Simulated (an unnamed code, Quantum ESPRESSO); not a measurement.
# KCl (Pm-3m): from the cell to the phonon bands

How does KCl (Pm-3m) vibrate, and is this structure a minimum?

Program: Quantum ESPRESSO 7.5. Level of theory: DFT LDA, scalar-relativistic, plane waves, PseudoDojo norm-conserving pseudopotentials. Results are calculated unless marked as measured.

### 1. Set-up

The structure is cubic, space group Pm-3m (No. 221). The conventional cell has a = 3.839 Å, b = 3.839 Å, c = 3.839 Å, α = 90.00°, β = 90.00°, γ = 90.00°. K has 8 Cl at 3.32 Å nearest. Nearest to Cl lie 8 K at 3.32 Å. Farther neighbours and most contacts between anions are not listed.

### 2. A probe with smearing

Before anything dear is run, a loose run with smearing shows whether this is a metal and how far the cell is from rest.

The input, probe.in:

```
 &control
    calculation='scf',
    prefix='x',
    outdir='./tmp',
    pseudo_dir='./pseudo',
    tprnfor=.true.,
    tstress=.true.,
    verbosity='high',
 /
 &system
    ibrav=0,
    nat=2,
    ntyp=2,
    ecutwfc=72.0,
    occupations='smearing',
    smearing='gaussian',
    degauss=0.01,
 /
 &electrons
    conv_thr=1.0d-07,
    mixing_beta=0.7,
    electron_maxstep=100,
 /
ATOMIC_SPECIES
 K      39.0983  K.upf
 Cl     35.4500  Cl.upf
CELL_PARAMETERS angstrom
     3.839196000    0.000000000    0.000000000
     0.000000000    3.839196000    0.000000000
     0.000000000    0.000000000    3.839196000
ATOMIC_POSITIONS crystal
 K      0.000000000   0.000000000   0.000000000
 Cl     0.500000000   0.500000000   0.500000000
K_POINTS automatic
 6 6 6 0 0 0
```

The run is started by

```
$ OMP_NUM_THREADS=1 mpirun -n 2 pw.x -nk 2 -in probe.in > probe.out
```

The log of the run:

```text
[banners, grids, parts of the stress and lines that vanish by symmetry left out]
Program PWSCF v.7.5
     Message from routine setup:
     using ibrav=0 with symmetry is DISCOURAGED, use correct ibrav instead
[...]
kinetic-energy cutoff     =      72.0000  Ry
     charge density cutoff     =     288.0000  Ry
     scf convergence threshold =      1.0E-07
[...]
Exchange-correlation= SLA  PW   NOGX NOGC
                           (   1   4   0   0   0   0   0)
[...]
48 Sym. Ops., with inversion, found
[...]
(     0          1          0      )
                  (     0          0          1      )
[...]
(  0.0000000  1.0000000  0.0000000 )
                  (  0.0000000  0.0000000  1.0000000 )
[...]
(     0         -1          0      )
                  (     0          0          1      )
[...]
(     0          0          1      )
                  (     1          0          0      )
[...]
( -1.0000000  0.0000000  0.0000000 )
                  (  0.0000000  1.0000000  0.0000000 )
[...]
number of k points=    20  Gaussian smearing, width (Ry)=  0.0100
[...]
c_bands:  1 eigenvalues not converged
[...]
End of self-consistent calculation
[...]
the Fermi energy is     3.4863 ev
!    total energy              =     -92.92149975 Ry
[...]
convergence has been achieved in   6 iterations
[...]
atom    1 type  1   force =     0.00000000    0.00000000    0.00000000
     atom    2 type  2   force =     0.00000000    0.00000000    0.00000000
[...]
Total force =     0.000000     Total SCF correction =     0.000000
[...]
total   stress  (Ry/bohr**3)                   (kbar)     P=      -31.68
[...]
XML data file, charge density, pseudopotentials, collected wavefunctions

   JOB DONE.
```

Wall time 6.5 s (2 MPI ranks of Intel Xeon Platinum 8488C (Sapphire Rapids), shared host).

Read from the output:

```yaml
volume_per_atom: 28.29 Å³
pressure: -3.168 GPa
gap_on_the_k_mesh: 4.364 eV
```

A gap of 4.4 eV opens on this mesh, so the crystal is taken as an insulator; the start stands at -3.2 GPa.

### 3. Relaxation

Frequencies change by per cents with a per cent of volume, so the structure is first brought to rest at this level of theory.

The input, relax.in:

```
 &control
    calculation='vc-relax',
    prefix='x',
    outdir='./tmp',
    pseudo_dir='./pseudo',
    tprnfor=.true.,
    tstress=.true.,
    forc_conv_thr=2.0d-05,
    etot_conv_thr=1.0d-07,
    nstep=40,
 /
 &system
    ibrav=0,
    nat=2,
    ntyp=2,
    ecutwfc=72.0,
    occupations='fixed',
    nbnd=10,
 /
 &electrons
    conv_thr=1.0d-11,
    mixing_beta=0.7,
    electron_maxstep=100,
 /
 &ions
 /
 &cell
    press_conv_thr=0.1,
 /
ATOMIC_SPECIES
 K      39.0983  K.upf
 Cl     35.4500  Cl.upf
CELL_PARAMETERS angstrom
     3.839196000    0.000000000    0.000000000
     0.000000000    3.839196000    0.000000000
     0.000000000    0.000000000    3.839196000
ATOMIC_POSITIONS crystal
 K      0.000000000   0.000000000   0.000000000
 Cl     0.500000000   0.500000000   0.500000000
K_POINTS automatic
 6 6 6 0 0 0
```

The run is started by

```
$ OMP_NUM_THREADS=1 mpirun -n 2 pw.x -nk 2 -in relax.in > relax.out
```

The log of the run:

```text
[banners, grids, parts of the stress and lines that vanish by symmetry left out]
[banner, memory and clock lines left out]
Program PWSCF v.7.5

[...]
kinetic-energy cutoff     =      72.0000  Ry
     charge density cutoff     =     288.0000  Ry
     scf convergence threshold =      1.0E-11
[...]
energy convergence thresh.=      1.0E-07
     force convergence thresh. =      2.0E-05
     press convergence thresh. =      1.0E-01
     Exchange-correlation= SLA  PW   NOGX NOGC
                           (   1   4   0   0   0   0   0)
[...]
48 Sym. Ops., with inversion, found
[...]
number of k points=    20
[...]
End of self-consistent calculation
[...]
highest occupied, lowest unoccupied level (ev):     1.9265    6.2906
!    total energy              =     -92.92149977 Ry
[...]
convergence has been achieved in   9 iterations
[...]
atom    1 type  1   force =     0.00000000    0.00000000    0.00000000
     atom    2 type  2   force =     0.00000000    0.00000000    0.00000000
     Total force =     0.000000     Total SCF correction =     0.000000
[...]
total   stress  (Ry/bohr**3)                   (kbar)     P=      -31.67
[...]
number of bfgs steps    =   0
[...]
CELL_PARAMETERS (angstrom)
[...]
ATOMIC_POSITIONS (crystal)
K                0.0000000000        0.0000000000        0.0000000000
Cl               0.5000000000        0.5000000000        0.5000000000
[...]
New effective cutoffs (rho, wfc):  289.62   72.74
[...]
End of self-consistent calculation
[...]
highest occupied, lowest unoccupied level (ev):     2.0558    6.4858
!    total energy              =     -92.92277977 Ry
[...]
convergence has been achieved in   7 iterations
[...]
atom    1 type  1   force =     0.00000000    0.00000000    0.00000000
     atom    2 type  2   force =     0.00000000    0.00000000    0.00000000
     Total force =     0.000000     Total SCF correction =     0.000000
[...]
total   stress  (Ry/bohr**3)                   (kbar)     P=      -29.69
[...]
number of bfgs steps    =   1
[...]
WARNING: bfgs curvature condition failed, Theta= 0.863
[...]
CELL_PARAMETERS (angstrom)
[...]
ATOMIC_POSITIONS (crystal)
K                0.0000000000        0.0000000000        0.0000000000
Cl               0.5000000000        0.5000000000        0.5000000000
[...]
New effective cutoffs (rho, wfc):  294.38   73.94
[...]
End of self-consistent calculation
[...]
highest occupied, lowest unoccupied level (ev):     2.2564    6.7894
!    total energy              =     -92.92451034 Ry
[...]
convergence has been achieved in   8 iterations
[...]
atom    1 type  1   force =     0.00000000    0.00000000    0.00000000
     atom    2 type  2   force =     0.00000000    0.00000000    0.00000000
     Total force =     0.000000     Total SCF correction =     0.000000
[...]
total   stress  (Ry/bohr**3)                   (kbar)     P=      -26.31
[...]
number of bfgs steps    =   2
[...]
CELL_PARAMETERS (angstrom)
[...]
ATOMIC_POSITIONS (crystal)
[...]
New effective cutoffs (rho, wfc):  301.75   75.79
[...]
End of self-consistent calculation
[...]
atom    2 type  2   force =     0.00000000    0.00000000    0.00000000
     Total force =     0.000000     Total SCF correction =     0.000000
[...]
total   stress  (Ry/bohr**3)                   (kbar)     P=       -7.95
[...]
number of bfgs steps    =   4
[...]
CELL_PARAMETERS (angstrom)
[...]
ATOMIC_POSITIONS (crystal)
[...]
New effective cutoffs (rho, wfc):  320.74   80.56
[...]
highest occupied, lowest unoccupied level (ev):     3.4193    8.5749
!    total energy              =     -92.92878725 Ry
[...]
convergence has been achieved in   7 iterations
[...]
atom    1 type  1   force =     0.00000000    0.00000000    0.00000000
     atom    2 type  2   force =     0.00000000    0.00000000    0.00000000
     Total force =     0.000000     Total SCF correction =     0.000000
[...]
total   stress  (Ry/bohr**3)                   (kbar)     P=        1.66
[...]
number of bfgs steps    =   5
[...]
CELL_PARAMETERS (angstrom)
[...]
ATOMIC_POSITIONS (crystal)
[...]
New effective cutoffs (rho, wfc):  319.47   80.24
[...]
highest occupied, lowest unoccupied level (ev):     3.3612    8.4846
!    total energy              =     -92.92879742 Ry
[...]
convergence has been achieved in   7 iterations
[...]
atom    1 type  1   force =     0.00000000    0.00000000    0.00000000
     atom    2 type  2   force =     0.00000000    0.00000000    0.00000000
     Total force =     0.000000     Total SCF correction =     0.000000
[...]
total   stress  (Ry/bohr**3)                   (kbar)     P=       -0.10
[...]
number of bfgs steps    =   6
[...]
CELL_PARAMETERS (angstrom)
[...]
ATOMIC_POSITIONS (crystal)
[...]
New effective cutoffs (rho, wfc):  319.54   80.26
[...]
End of self-consistent calculation
[...]
highest occupied, lowest unoccupied level (ev):     3.3644    8.4896
!    total energy              =     -92.92879746 Ry
[...]
convergence has been achieved in   5 iterations
[...]
atom    1 type  1   force =     0.00000000    0.00000000    0.00000000
     atom    2 type  2   force =     0.00000000    0.00000000    0.00000000
     Total force =     0.000000     Total SCF correction =     0.000000
[...]
total   stress  (Ry/bohr**3)                   (kbar)     P=       -0.00
[...]
bfgs converged in   8 scf cycles and   7 bfgs steps
[...]
End of BFGS Geometry Optimization
     Final enthalpy           =     -92.9287974551 Ry
     File ./tmp/x.bfgs deleted, as requested
[...]
CELL_PARAMETERS (angstrom)
[...]
ATOMIC_POSITIONS (crystal)
K                0.0000000000        0.0000000000        0.0000000000
Cl               0.5000000000        0.5000000000        0.5000000000
[...]
Final scf calculation at the relaxed structure.
[...]
kinetic-energy cutoff     =      72.0000  Ry
     charge density cutoff     =     288.0000  Ry
     scf convergence threshold =      1.0E-13
[...]
press convergence thresh. =      1.0E-01
     Exchange-correlation= SLA  PW   NOGX NOGC
                           (   1   4   0   0   0   0   0)
[...]
48 Sym. Ops., with inversion, found
[...]
number of k points=    20
[...]
c_bands:  1 eigenvalues not converged
     c_bands:  1 eigenvalues not converged
     c_bands:  1 eigenvalues not converged
[...]
End of self-consistent calculation
[...]
highest occupied, lowest unoccupied level (ev):     3.3644    8.4896
!    total energy              =     -92.92878763 Ry
[...]
convergence has been achieved in  10 iterations
[...]
atom    1 type  1   force =     0.00000000    0.00000000    0.00000000
     atom    2 type  2   force =     0.00000000    0.00000000    0.00000000
     Total force =     0.000000     Total SCF correction =     0.000000
[...]
total   stress  (Ry/bohr**3)                   (kbar)     P=       -0.05
[...]
XML data file, charge density, pseudopotentials, collected wavefunctions
```

Elapsed: 40 s, on 2 MPI ranks.

Step by step:

```
step  energy less that of the first step (eV)  largest force (eV/Å)  pressure (GPa)  volume (Å³)
   1                                   0.0000                0.0000           -3.17        56.59
   2                                  -0.0174                0.0000           -2.97        55.68
   3                                  -0.0410                0.0000           -2.63        54.33
   4                                  -0.0698                0.0000           -2.01        52.36
   5                                  -0.0956                0.0000           -0.80        49.48
   6                                  -0.0992                0.0000            0.17        47.77
   7                                  -0.0993                0.0000           -0.01        48.06
   8                                  -0.0993                0.0000            0.00        48.05
   9                                  -0.0992                0.0000           -0.01        48.05
```

```
conventional cell, symmetrised  before  after   change
                         a (Å)   3.839  3.635   -5.3 %
                         b (Å)   3.839  3.635   -5.3 %
                         c (Å)   3.839  3.635   -5.3 %
              volume (Å³/atom)   28.29  24.02  -15.1 %
```

Final coordinates:

```
K Cl
1.0
     3.63538    0.00000    0.00000
     0.00000    3.63538    0.00000
     0.00000    0.00000    3.63538
K Cl
1 1
Direct
  0.00000 0.00000 0.00000
  0.50000 0.50000 0.50000
```

The last row of the table of steps is pw.x's closing run on a basis chosen anew for the final cell, so its energy can jump.

Read from the output:

- volume per atom: 24.02 Å³
- pressure: -0.005 GPa
- gap on the k-mesh: 5.125 eV

The volume changes by -15.1 % from the cell with which this run began.

### 4. Self-consistent run for the response

Perturbation theory inherits every error of the wavefunctions, so the threshold is set near the limit of the arithmetic. With a gap, occupations are fixed, which also allows the response to an electric field.

The input, scf.in:

```
 &control
    calculation='scf',
    prefix='x',
    outdir='./tmp',
    pseudo_dir='./pseudo',
    tprnfor=.true.,
    tstress=.true.,
 /
 &system
    ibrav=0,
    nat=2,
    ntyp=2,
    ecutwfc=72.0,
    occupations='fixed',
    nbnd=10,
 /
 &electrons
    conv_thr=1.0d-12,
    mixing_beta=0.7,
    electron_maxstep=100,
 /
ATOMIC_SPECIES
 K      39.0983  K.upf
 Cl     35.4500  Cl.upf
CELL_PARAMETERS angstrom
     3.635377863    0.000000000    0.000000000
     0.000000000    3.635377863    0.000000000
     0.000000000    0.000000000    3.635377863
ATOMIC_POSITIONS crystal
 K      0.000000000   0.000000000   0.000000000
 Cl     0.500000000   0.500000000   0.500000000
K_POINTS automatic
 6 6 6 0 0 0
```

The run is started by

```
$ OMP_NUM_THREADS=1 mpirun -n 2 pw.x -nk 2 -in scf.in > scf.out
```

The log of the run:

```text
[banners, grids, parts of the stress and lines that vanish by symmetry left out]
[banner, memory and clock lines left out]
Program PWSCF v.7.5

[...]
kinetic-energy cutoff     =      72.0000  Ry
     charge density cutoff     =     288.0000  Ry
     scf convergence threshold =      1.0E-12
[...]
Exchange-correlation= SLA  PW   NOGX NOGC
                           (   1   4   0   0   0   0   0)
[...]
48 Sym. Ops., with inversion, found
[...]
number of k points=    20
[...]
c_bands:  1 eigenvalues not converged
[...]
End of self-consistent calculation
[...]
highest occupied, lowest unoccupied level (ev):     3.3644    8.4896
!    total energy              =     -92.92878763 Ry
[...]
convergence has been achieved in  10 iterations
[...]
atom    1 type  1   force =     0.00000000    0.00000000    0.00000000
     atom    2 type  2   force =     0.00000000    0.00000000    0.00000000
     Total force =     0.000000     Total SCF correction =     0.000000
[...]
total   stress  (Ry/bohr**3)                   (kbar)     P=       -0.05
[...]
XML data file, charge density, pseudopotentials, collected wavefunctions
```

Wall time 7 s (2 MPI ranks); 12 s of CPU time.

The cell stands at -0.005 GPa, close enough for phonons.

[end of part 1 of 4]

[Host names and launcher messages were left out of these logs when they were recorded.]

[Logs are printed without paths, hosts, clocks, repeated set-up lines and the standing remarks that a program may print on its own settings, such as how far it seeks lower states.]

[Hosts, paths, dates, database ids (printed as entryN), source tags and the programs' standing remarks are cut or masked in the printed files.]
